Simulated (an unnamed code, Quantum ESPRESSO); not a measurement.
## SnS2 (001), 1T: biaxial strain and the free axis

A thin film takes the in-plane lattice of its substrate and is free along the normal. How do the free axis and the stress follow the misfit? The strained cell has c along the film normal; unstrained it is a = 3.6566 Å, b = 3.6566 Å, c = 5.6606 Å, α = 90.00°, β = 90.00°, γ = 120.00°, with 3 atoms.

Calculated with Quantum ESPRESSO 7.5, PBE-D3(BJ), GBRV 1.5 ultrasoft potentials, cutoff 680 eV, Fermi–Dirac smearing 0.02 eV, k-mesh 9×9×5, no spin polarisation, no spin-orbit coupling.

Relaxed positions at 0 %:

```csv
atom,x,y,z
Sn,0.0000,0.0000,0.0000
S,0.6667,0.3333,0.7390
S,0.3333,0.6667,0.2610
```

| ε∥ (%) | a (Å) | c (Å) | ε⊥ (%) | σ (GPa, tension positive) |
| --- | --- | --- | --- | --- |
| −3 | 3.5469 | 5.8067 | 2.581 | −5.18 |
| −1 | 3.6201 | 5.7068 | 0.817 | −1.60 |
| 0 | 3.6566 | 5.6606 | 0.000 | −0.02 |
| 1 | 3.6932 | 5.6101 | −0.891 | 1.42 |
| 2 | 3.7298 | 5.5534 | −1.893 | 2.73 |
| 3 | 3.7663 | 5.4842 | −3.115 | 3.92 |

**Question.** Fit both responses and give the free strain and the stress at −2 %, a row left out above.

Least squares with y = y0 + y1 ε + y2 ε² (ε in %) gives ε⊥ = 0.010 + (−0.9321) ε + (−0.0291) ε² and σ = −0.02 + (1.515) ε + (−0.068) ε² GPa. The linear terms put the ratio of free to applied strain at −0.932 and the biaxial modulus at 152 GPa. The rows at ±1 % alone give −0.854 and 151 GPa, so higher orders enter the wide fit.

At −2 % the free strain comes out as 1.758 %. The run itself gives 1.674 %, so the estimate misses by 0.084 %; the fitted rows themselves lie up to 0.096 % off the law.

The stress comes out as −3.32 GPa. The run itself gives −3.30 GPa, so the estimate misses by 0.02 GPa, more than the largest misfit of the fitted rows (0.01 GPa).

With c as the unique axis, zero normal stress gives ε⊥/ε∥ = −2C13/C33 for relaxed atoms, so 2C13/C33 is about 0.93, or nearer the value from ±1 %.

The negative ε² term means that the crystal stiffens in compression and softens in tension.

The same fit over all rows at other levels or in other programs gives the strain ratio = −0.915 with PBE-D3(BJ) (unnamed code).

Measured cost of this study's runs, whether or not they are used above (PBE-D3(BJ), SnS2, 3 atoms, k-mesh 9×9×5), on shared hosts:

| program | run | cutoff | hardware | runs | wall time |
| --- | --- | --- | --- | --- | --- |
| unnamed code | cell relaxation | 600 eV | 4 threads of Arm Neoverse N1 | 1 | 15 s |
| unnamed code | cell relaxation and bands | 600 eV | 4 threads of Arm Neoverse N1 | 7 | 11 to 19 s each |

[Logs are printed without paths, hosts, clocks, repeated set-up lines and the standing remarks that a program may print on its own settings, such as how far it seeks lower states.]
